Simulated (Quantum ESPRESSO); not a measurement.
# HfS2 (P-3m1): what a setting does to the phonons, part 6 of 8

Wanted: convergence of the phonon frequencies of HfS2 (P-3m1).

Quantum ESPRESSO 7.5; DFT LDA, scalar-relativistic, plane waves, PseudoDojo norm-conserving pseudopotentials.

So far. Step 34 (Zone-centre response, k mesh 13×13×6): The highest optical mode without the LO-TO term lies at 334.7 cm⁻¹, -0.1 from the run before, and the lowest at 156.1 cm⁻¹. Step 35 (The series together: k divisions): The loosest runs are far off; in its optical modes the run next to the reference lies 1.43 cm⁻¹ from it. The relaxed cell has a = 3.549, c = 5.675 Å (conventional setting).

## (41) Linear response at Γ, ecutrho 464 Ry

It starts from a fresh copy of the ground state of step 40.

File ph.in:

```
phonons
&inputph
   prefix = 'x'
   outdir = './tmp'
   fildyn = 's.dyn'
   tr2_ph = 1.0d-18
   epsil = .true.
/
0.000000000000 0.000000000000 0.000000000000
```

Command:

```sh
> OMP_NUM_THREADS=1 mpirun -n 8 ph.x -nk 8 -in ph.in > ph.out
```

Log:

```text
[banners, grids, parts of the stress and lines that vanish by symmetry left out]
[banner, memory and clock lines left out]
Program PHONON v.7.5

[...]
Exchange-correlation= PW
                           (   1   4   0   0   0   0   0)
[...]
kinetic-energy cut-off    =      58.0000  Ry
     charge density cut-off    =     464.0000  Ry
     convergence threshold     =      1.0E-18
[...]
Exchange-correlation= PW
                           (   1   4   0   0   0   0   0)
[...]
q = (   0.0000000   0.0000000   0.0000000 )
     13 Sym.Ops. (with q -> -q+G )
     G cutoff =  528.7980  (  70393 G-vectors)     FFT grid: ( 45, 45, 75)
     G cutoff =  264.3990  (  24915 G-vectors)  smooth grid: ( 36, 36, 54)
     number of k points=    43
[...]
Mode symmetry, D_3d (-3m)  point group:
[...]
Dielectric constant
[...]
End of electric fields calculation
          Dielectric constant in cartesian axis
          (      12.752897855       0.000000002       0.000000000 )
          (       0.000000002      12.752897855       0.000000000 )
          (       0.000000000       0.000000000       6.742791873 )
          Effective charges (d Force / dE) in cartesian axis without acoustic sum rule applied (asr)
           atom    1  Hf    Mean Z*:        5.41177
      Ex  (        7.04199       -0.00000        0.00000 )
      Ey  (       -0.00000        7.04199        0.00000 )
      Ez  (        0.00000       -0.00000        2.15132 )
           atom    2  S     Mean Z*:       -2.74070
      Ex  (       -3.57068       -0.00000        0.00000 )
      Ey  (       -0.00000       -3.57068        0.00000 )
      Ez  (        0.00000       -0.00000       -1.08074 )
           atom    3  S     Mean Z*:       -2.74070
      Ex  (       -3.57068       -0.00000       -0.00000 )
      Ey  (       -0.00000       -3.57068       -0.00000 )
      Ez  (       -0.00000        0.00000       -1.08074 )
          Effective charges Sum: Mean:       -0.06964
[...]
Effective charges (d Force / dE) in cartesian axis with asr applied:
           atom    1  Hf    Mean Z*:        5.43498
[...]
atom    2  S     Mean Z*:       -2.71749
[...]
atom    3  S     Mean Z*:       -2.71749
[...]
Representation #   1 mode #   1
[...]
End of self-consistent calculation
     Convergence has been achieved
     Representation #   2 modes #   2   3
[...]
End of self-consistent calculation
     Convergence has been achieved
     Representation #   3 mode #   4
[...]
End of self-consistent calculation
     Convergence has been achieved
     Representation #   4 mode #   5
[...]
End of self-consistent calculation
     Convergence has been achieved
     Representation #   5 modes #   6   7
[...]
iter #   3   av.it.:  18.0
      thresh= 9.989E-06 alpha_mix =  0.700 |ddv_scf|^2 =  1.081E-10
```

Elapsed: 2.4 min, on 8 MPI ranks of Arm Neoverse V2, shared host.

The run was cut off at its time limit.

## (42) Self-consistent run for the response, ecutrho 580 Ry

File scf.in:

```
&control
   calculation = 'scf'
   prefix = 'x'
   outdir = './tmp'
   pseudo_dir = './pseudo'
   tprnfor = .true.
   tstress = .true.
/
&system
   ibrav = 0
   nat = 3
   ntyp = 2
   ecutwfc = 58.0
   ecutrho = 580.0
   occupations = 'fixed'
   nbnd = 14
/
&electrons
   conv_thr = 1.0d-12
   mixing_beta = 0.7
   electron_maxstep = 100
/
ATOMIC_SPECIES
 Hf    178.4900  Hf.upf
 S      32.0600  S.upf
CELL_PARAMETERS angstrom
     3.549497893    0.000000000    0.000000000
    -1.774748947    3.073955346    0.000000000
     0.000000000    0.000000000    5.675294518
ATOMIC_POSITIONS crystal
 Hf     0.000000000   0.000000000   0.000000000
 S      0.666666667   0.333333333   0.745994870
 S      0.333333333   0.666666667   0.254005130
K_POINTS automatic
 9 9 4 0 0 0
```

Command:

```sh
> OMP_NUM_THREADS=1 mpirun -n 8 pw.x -nk 8 -in scf.in > scf.out
```

Log:

```text
[banners, grids, parts of the stress and lines that vanish by symmetry left out]
[banner, memory and clock lines left out]
Program PWSCF v.7.5

[...]
kinetic-energy cutoff     =      58.0000  Ry
     charge density cutoff     =     580.0000  Ry
     scf convergence threshold =      1.0E-12
[...]
Exchange-correlation= SLA  PW   NOGX NOGC
                           (   1   4   0   0   0   0   0)
[...]
12 Sym. Ops., with inversion, found
[...]
number of k points=    43
[...]
End of self-consistent calculation
[...]
highest occupied, lowest unoccupied level (ev):     8.2765    8.9310
!    total energy              =    -157.48292660 Ry
[...]
convergence has been achieved in  14 iterations
[...]
atom    1 type  1   force =     0.00000000    0.00000000    0.00000000
     atom    2 type  2   force =     0.00000000    0.00000000    0.00000640
     atom    3 type  2   force =     0.00000000    0.00000000   -0.00000640
     Total force =     0.000009     Total SCF correction =     0.000002
[...]
total   stress  (Ry/bohr**3)                   (kbar)     P=       -0.08
[...]
XML data file, charge density, pseudopotentials, collected wavefunctions
```

Run time: 8.3 s. Hardware: 8 MPI ranks; 66 s of CPU time.

## (43) Zone-centre response, ecutrho 580 Ry

It starts from a fresh copy of the ground state of step 42.

ph.in is that of step 41.

Command:

```sh
> OMP_NUM_THREADS=1 mpirun -n 8 ph.x -nk 8 -in ph.in > ph.out
```

Log:

```text
[banners, grids, parts of the stress and lines that vanish by symmetry left out]
[banner, memory and clock lines left out]
Program PHONON v.7.5

[...]
Exchange-correlation= PW
                           (   1   4   0   0   0   0   0)
[...]
kinetic-energy cut-off    =      58.0000  Ry
     charge density cut-off    =     580.0000  Ry
     convergence threshold     =      1.0E-18
[...]
Exchange-correlation= PW
                           (   1   4   0   0   0   0   0)
[...]
q = (   0.0000000   0.0000000   0.0000000 )
     13 Sym.Ops. (with q -> -q+G )
     G cutoff =  660.9975  (  98603 G-vectors)     FFT grid: ( 54, 54, 90)
     G cutoff =  264.3990  (  24915 G-vectors)  smooth grid: ( 36, 36, 54)
     number of k points=    43
[...]
Mode symmetry, D_3d (-3m)  point group:
[...]
Dielectric constant
[...]
End of electric fields calculation
          Dielectric constant in cartesian axis
          (      12.752896180       0.000000002       0.000000000 )
          (       0.000000002      12.752896180      -0.000000000 )
          (       0.000000000       0.000000000       6.742791611 )
          Effective charges (d Force / dE) in cartesian axis without acoustic sum rule applied (asr)
           atom    1  Hf    Mean Z*:        5.41177
      Ex  (        7.04199       -0.00000        0.00000 )
      Ey  (       -0.00000        7.04199        0.00000 )
      Ez  (        0.00000        0.00000        2.15132 )
           atom    2  S     Mean Z*:       -2.74070
      Ex  (       -3.57068       -0.00000        0.00000 )
      Ey  (       -0.00000       -3.57068       -0.00000 )
      Ez  (       -0.00000       -0.00000       -1.08074 )
           atom    3  S     Mean Z*:       -2.74070
      Ex  (       -3.57068       -0.00000        0.00000 )
      Ey  (       -0.00000       -3.57068       -0.00000 )
      Ez  (       -0.00000       -0.00000       -1.08074 )
          Effective charges Sum: Mean:       -0.06964
[...]
Effective charges (d Force / dE) in cartesian axis with asr applied:
           atom    1  Hf    Mean Z*:        5.43498
[...]
atom    2  S     Mean Z*:       -2.71749
[...]
atom    3  S     Mean Z*:       -2.71749
[...]
Representation #   1 mode #   1
[...]
End of self-consistent calculation
     Convergence has been achieved
     Representation #   2 modes #   2   3
[...]
End of self-consistent calculation
     Convergence has been achieved
     Representation #   3 mode #   4
[...]
End of self-consistent calculation
     Convergence has been achieved
     Representation #   4 mode #   5
[...]
End of self-consistent calculation
     Convergence has been achieved
     Representation #   5 modes #   6   7
[...]
End of self-consistent calculation
     Convergence has been achieved
     Representation #   6 modes #   8   9
[...]
iter #   3   av.it.:  18.4
      thresh= 1.951E-05 alpha_mix =  0.700 |ddv_scf|^2 =  2.710E-10
```

Elapsed: 3.1 min, on 8 MPI ranks.

The run was cut off at its time limit.

## (44) Ground state, ecutrho 696 Ry

Changes to scf.in since step 42:

```diff
@@ -13,3 +13,3 @@
    ecutwfc = 58.0
-   ecutrho = 580.0
+   ecutrho = 696.0
    occupations = 'fixed'
```

Command:

```sh
> OMP_NUM_THREADS=1 mpirun -n 8 pw.x -nk 8 -in scf.in > scf.out
```

Log:

```text
[banners, grids, parts of the stress and lines that vanish by symmetry left out]
[banner, memory and clock lines left out]
Program PWSCF v.7.5

[...]
kinetic-energy cutoff     =      58.0000  Ry
     charge density cutoff     =     696.0000  Ry
     scf convergence threshold =      1.0E-12
[...]
Exchange-correlation= SLA  PW   NOGX NOGC
                           (   1   4   0   0   0   0   0)
[...]
12 Sym. Ops., with inversion, found
[...]
number of k points=    43
[...]
End of self-consistent calculation
[...]
highest occupied, lowest unoccupied level (ev):     8.2765    8.9310
!    total energy              =    -157.48292660 Ry
[...]
convergence has been achieved in  14 iterations
[...]
atom    1 type  1   force =     0.00000000    0.00000000    0.00000000
     atom    2 type  2   force =    -0.00000000   -0.00000000    0.00000639
     atom    3 type  2   force =     0.00000000    0.00000000   -0.00000639
     Total force =     0.000009     Total SCF correction =     0.000003
[...]
total   stress  (Ry/bohr**3)                   (kbar)     P=       -0.08
[...]
XML data file, charge density, pseudopotentials, collected wavefunctions
```

It took 8.8 s on 8 MPI ranks.

## (45) Linear response at Γ, ecutrho 696 Ry

It starts from a fresh copy of the ground state of step 44.

ph.in is that of step 43.

Command:

```sh
> OMP_NUM_THREADS=1 mpirun -n 8 ph.x -nk 8 -in ph.in > ph.out
```

Log:

```text
[banners, grids, parts of the stress and lines that vanish by symmetry left out]
[banner, memory and clock lines left out]
Program PHONON v.7.5

[...]
Exchange-correlation= PW
                           (   1   4   0   0   0   0   0)
[...]
kinetic-energy cut-off    =      58.0000  Ry
     charge density cut-off    =     696.0000  Ry
     convergence threshold     =      1.0E-18
[...]
Exchange-correlation= PW
                           (   1   4   0   0   0   0   0)
[...]
q = (   0.0000000   0.0000000   0.0000000 )
     13 Sym.Ops. (with q -> -q+G )
     G cutoff =  793.1970  ( 129451 G-vectors)     FFT grid: ( 60, 60, 96)
     G cutoff =  264.3990  (  24915 G-vectors)  smooth grid: ( 36, 36, 54)
     number of k points=    43
[...]
Mode symmetry, D_3d (-3m)  point group:
[...]
Dielectric constant
[...]
End of electric fields calculation
          Dielectric constant in cartesian axis
[...]
atom    2  S     Mean Z*:       -2.71749
[...]
atom    3  S     Mean Z*:       -2.71749
[...]
q = (    0.000000000   0.000000000   0.000000000 )
[...]
freq (    1) =       0.020131 [THz] =       0.671497 [cm-1]
     freq (    2) =       0.048767 [THz] =       1.626690 [cm-1]
     freq (    3) =       0.048767 [THz] =       1.626690 [cm-1]
     freq (    4) =       4.636950 [THz] =     154.672000 [cm-1]
     freq (    5) =       4.636950 [THz] =     154.672000 [cm-1]
     freq (    6) =       7.945641 [THz] =     265.038046 [cm-1]
     freq (    7) =       7.945641 [THz] =     265.038046 [cm-1]
     freq (    8) =       9.252179 [THz] =     308.619468 [cm-1]
     freq (    9) =      10.036716 [THz] =     334.788812 [cm-1]
[...]
Mode symmetry, D_3d (-3m)  point group:
     freq (   1-   1) =          0.7  [cm-1]   --> A_2u L_2'       I
     freq (   2-   3) =          1.6  [cm-1]   --> E_u  L_3'       I
     freq (   4-   5) =        154.7  [cm-1]   --> E_u  L_3'       I
     freq (   6-   7) =        265.0  [cm-1]   --> E_g  L_3        R
     freq (   8-   8) =        308.6  [cm-1]   --> A_2u L_2'       I
     freq (   9-   9) =        334.8  [cm-1]   --> A_1g L_1        R
```

Wall time 3.4 min (8 MPI ranks).

The highest optical mode without the LO-TO term lies at 334.8 cm⁻¹, and the lowest at 154.7 cm⁻¹.

## (46) Ground state, conv_thr 0.0001 Ry

Changes to scf.in since step 44:

```diff
@@ -13,3 +13,2 @@
    ecutwfc = 58.0
-   ecutrho = 696.0
    occupations = 'fixed'
@@ -18,3 +17,3 @@
 &electrons
-   conv_thr = 1.0d-12
+   conv_thr = 1.0d-04
    mixing_beta = 0.7
```

Command:

```sh
> OMP_NUM_THREADS=1 mpirun -n 8 pw.x -nk 8 -in scf.in > scf.out
```

Log:

```text
[banners, grids, parts of the stress and lines that vanish by symmetry left out]
[banner, memory and clock lines left out]
Program PWSCF v.7.5

[...]
kinetic-energy cutoff     =      58.0000  Ry
     charge density cutoff     =     232.0000  Ry
     scf convergence threshold =      1.0E-04
[...]
Exchange-correlation= SLA  PW   NOGX NOGC
                           (   1   4   0   0   0   0   0)
[...]
12 Sym. Ops., with inversion, found
[...]
number of k points=    43
[...]
End of self-consistent calculation
[...]
highest occupied, lowest unoccupied level (ev):     8.2716    8.9358
!    total energy              =    -157.48291379 Ry
[...]
convergence has been achieved in   6 iterations
[...]
atom    1 type  1   force =     0.00000000   -0.00000000    0.00000000
     atom    2 type  2   force =     0.00000000    0.00000000    0.00064520
     atom    3 type  2   force =     0.00000000    0.00000000   -0.00064520
     Total force =     0.000912     Total SCF correction =     0.002757
[...]
total   stress  (Ry/bohr**3)                   (kbar)     P=       -0.01
[...]
XML data file, charge density, pseudopotentials, collected wavefunctions
```

The job ended after 4.3 s (8 MPI ranks).

## (47) Zone-centre response, conv_thr 0.0001 Ry

A loose ground state leaves noise in the wavefunctions that the response inherits.

It starts from a fresh copy of the ground state of step 46.

ph.in is that of step 45.

Command:

```sh
> OMP_NUM_THREADS=1 mpirun -n 8 ph.x -nk 8 -in ph.in > ph.out
```

Log:

```text
[banners, grids, parts of the stress and lines that vanish by symmetry left out]
[banner, memory and clock lines left out]
Program PHONON v.7.5

[...]
Exchange-correlation= PW
                           (   1   4   0   0   0   0   0)
[...]
kinetic-energy cut-off    =      58.0000  Ry
     charge density cut-off    =     232.0000  Ry
     convergence threshold     =      1.0E-18
[...]
Exchange-correlation= PW
                           (   1   4   0   0   0   0   0)
[...]
q = (   0.0000000   0.0000000   0.0000000 )
     13 Sym.Ops. (with q -> -q+G )
     G cutoff =  264.3990  (  24915 G-vectors)     FFT grid: ( 36, 36, 54)
     number of k points=    43
[...]
Mode symmetry, D_3d (-3m)  point group:
[...]
Dielectric constant
[...]
[... iterations left out ...]
      iter #   9   av.it.:  17.1
      thresh= 1.587E-09 alpha_mix =  0.700 |ddv_scf|^2 =  1.475E-17
```

Wall time 57 s (8 MPI ranks).

The run was cut off at its time limit.

## (48) Ground state, conv_thr 1e-06 Ry

Changes to scf.in since step 46:

```diff
@@ -17,3 +17,3 @@
 &electrons
-   conv_thr = 1.0d-04
+   conv_thr = 1.0d-06
    mixing_beta = 0.7
```

Command:

```sh
> OMP_NUM_THREADS=1 mpirun -n 8 pw.x -nk 8 -in scf.in > scf.out
```

Log:

```text
[banners, grids, parts of the stress and lines that vanish by symmetry left out]
[banner, memory and clock lines left out]
Program PWSCF v.7.5

[...]
kinetic-energy cutoff     =      58.0000  Ry
     charge density cutoff     =     232.0000  Ry
     scf convergence threshold =      1.0E-06
[...]
Exchange-correlation= SLA  PW   NOGX NOGC
                           (   1   4   0   0   0   0   0)
[...]
12 Sym. Ops., with inversion, found
[...]
number of k points=    43
[...]
End of self-consistent calculation
[...]
highest occupied, lowest unoccupied level (ev):     8.2762    8.9309
!    total energy              =    -157.48292656 Ry
[...]
convergence has been achieved in   8 iterations
[...]
atom    1 type  1   force =     0.00000000   -0.00000000    0.00000000
     atom    2 type  2   force =     0.00000000    0.00000000   -0.00012382
     atom    3 type  2   force =    -0.00000000    0.00000000    0.00012382
     Total force =     0.000175     Total SCF correction =     0.000510
[...]
total   stress  (Ry/bohr**3)                   (kbar)     P=        0.01
[...]
XML data file, charge density, pseudopotentials, collected wavefunctions
```

Wall time 5 s (8 MPI ranks); 39 s of CPU time.

## (49) Zone-centre response, conv_thr 1e-06 Ry

It starts from a fresh copy of the ground state of step 48.

ph.in is that of step 47.

Command:

```sh
> OMP_NUM_THREADS=1 mpirun -n 8 ph.x -nk 8 -in ph.in > ph.out
```

Log:

```text
[banners, grids, parts of the stress and lines that vanish by symmetry left out]
[banner, memory and clock lines left out]
Program PHONON v.7.5

[...]
Exchange-correlation= PW
                           (   1   4   0   0   0   0   0)
[...]
kinetic-energy cut-off    =      58.0000  Ry
     charge density cut-off    =     232.0000  Ry
     convergence threshold     =      1.0E-18
[...]
Exchange-correlation= PW
                           (   1   4   0   0   0   0   0)
[...]
q = (   0.0000000   0.0000000   0.0000000 )
     13 Sym.Ops. (with q -> -q+G )
     G cutoff =  264.3990  (  24915 G-vectors)     FFT grid: ( 36, 36, 54)
     number of k points=    43
[...]
Mode symmetry, D_3d (-3m)  point group:
[...]
Dielectric constant
[...]
End of electric fields calculation
          Dielectric constant in cartesian axis
          (      12.744719634       0.000000002       0.000000000 )
          (       0.000000002      12.744719634      -0.000000000 )
          (       0.000000000       0.000000000       6.740592042 )
          Effective charges (d Force / dE) in cartesian axis without acoustic sum rule applied (asr)
           atom    1  Hf    Mean Z*:        5.41049
      Ex  (        7.04025       -0.00000        0.00000 )
      Ey  (       -0.00000        7.04025        0.00000 )
      Ez  (        0.00000        0.00000        2.15096 )
           atom    2  S     Mean Z*:       -2.73891
      Ex  (       -3.56831       -0.00000        0.00000 )
      Ey  (       -0.00000       -3.56831       -0.00000 )
      Ez  (        0.00000        0.00000       -1.08011 )
           atom    3  S     Mean Z*:       -2.73891
      Ex  (       -3.56831       -0.00000        0.00000 )
      Ey  (       -0.00000       -3.56831        0.00000 )
      Ez  (        0.00000        0.00000       -1.08011 )
          Effective charges Sum: Mean:       -0.06733
[...]
Effective charges (d Force / dE) in cartesian axis with asr applied:
           atom    1  Hf    Mean Z*:        5.43293
[...]
atom    2  S     Mean Z*:       -2.71646
[...]
atom    3  S     Mean Z*:       -2.71646
[...]
Representation #   1 mode #   1
[...]
iter #   3   av.it.:  13.7
      thresh= 1.245E-03 alpha_mix =  0.700 |ddv_scf|^2 =  3.135E-07
```

Elapsed: 64 s, on 8 MPI ranks.

The run was cut off at its time limit.

## (50) Ground state, conv_thr 1e-08 Ry

Changes to scf.in since step 48:

```diff
@@ -17,3 +17,3 @@
 &electrons
-   conv_thr = 1.0d-06
+   conv_thr = 1.0d-08
    mixing_beta = 0.7
```

Command:

```sh
> OMP_NUM_THREADS=1 mpirun -n 8 pw.x -nk 8 -in scf.in > scf.out
```

Log:

```text
[banners, grids, parts of the stress and lines that vanish by symmetry left out]
[banner, memory and clock lines left out]
Program PWSCF v.7.5

[...]
kinetic-energy cutoff     =      58.0000  Ry
     charge density cutoff     =     232.0000  Ry
     scf convergence threshold =      1.0E-08
[...]
Exchange-correlation= SLA  PW   NOGX NOGC
                           (   1   4   0   0   0   0   0)
[...]
12 Sym. Ops., with inversion, found
[...]
number of k points=    43
[...]
End of self-consistent calculation
[...]
highest occupied, lowest unoccupied level (ev):     8.2765    8.9310
!    total energy              =    -157.48292663 Ry
[...]
convergence has been achieved in  11 iterations
[...]
atom    1 type  1   force =     0.00000000   -0.00000000    0.00000000
     atom    2 type  2   force =     0.00000000    0.00000000    0.00000976
     atom    3 type  2   force =     0.00000000    0.00000000   -0.00000976
     Total force =     0.000014     Total SCF correction =     0.000124
[...]
total   stress  (Ry/bohr**3)                   (kbar)     P=       -0.08
[...]
XML data file, charge density, pseudopotentials, collected wavefunctions
```

Elapsed: 6.8 s, on 8 MPI ranks.

[end of part 6 of 8]

[Host names and launcher messages were left out of these logs when they were recorded.]

[Logs are printed without paths, hosts, clocks, repeated set-up lines and the standing remarks that a program may print on its own settings, such as how far it seeks lower states.]

[Hosts, paths, dates, database ids (printed as entryN), source tags and the programs' standing remarks are cut or masked in the printed files.]
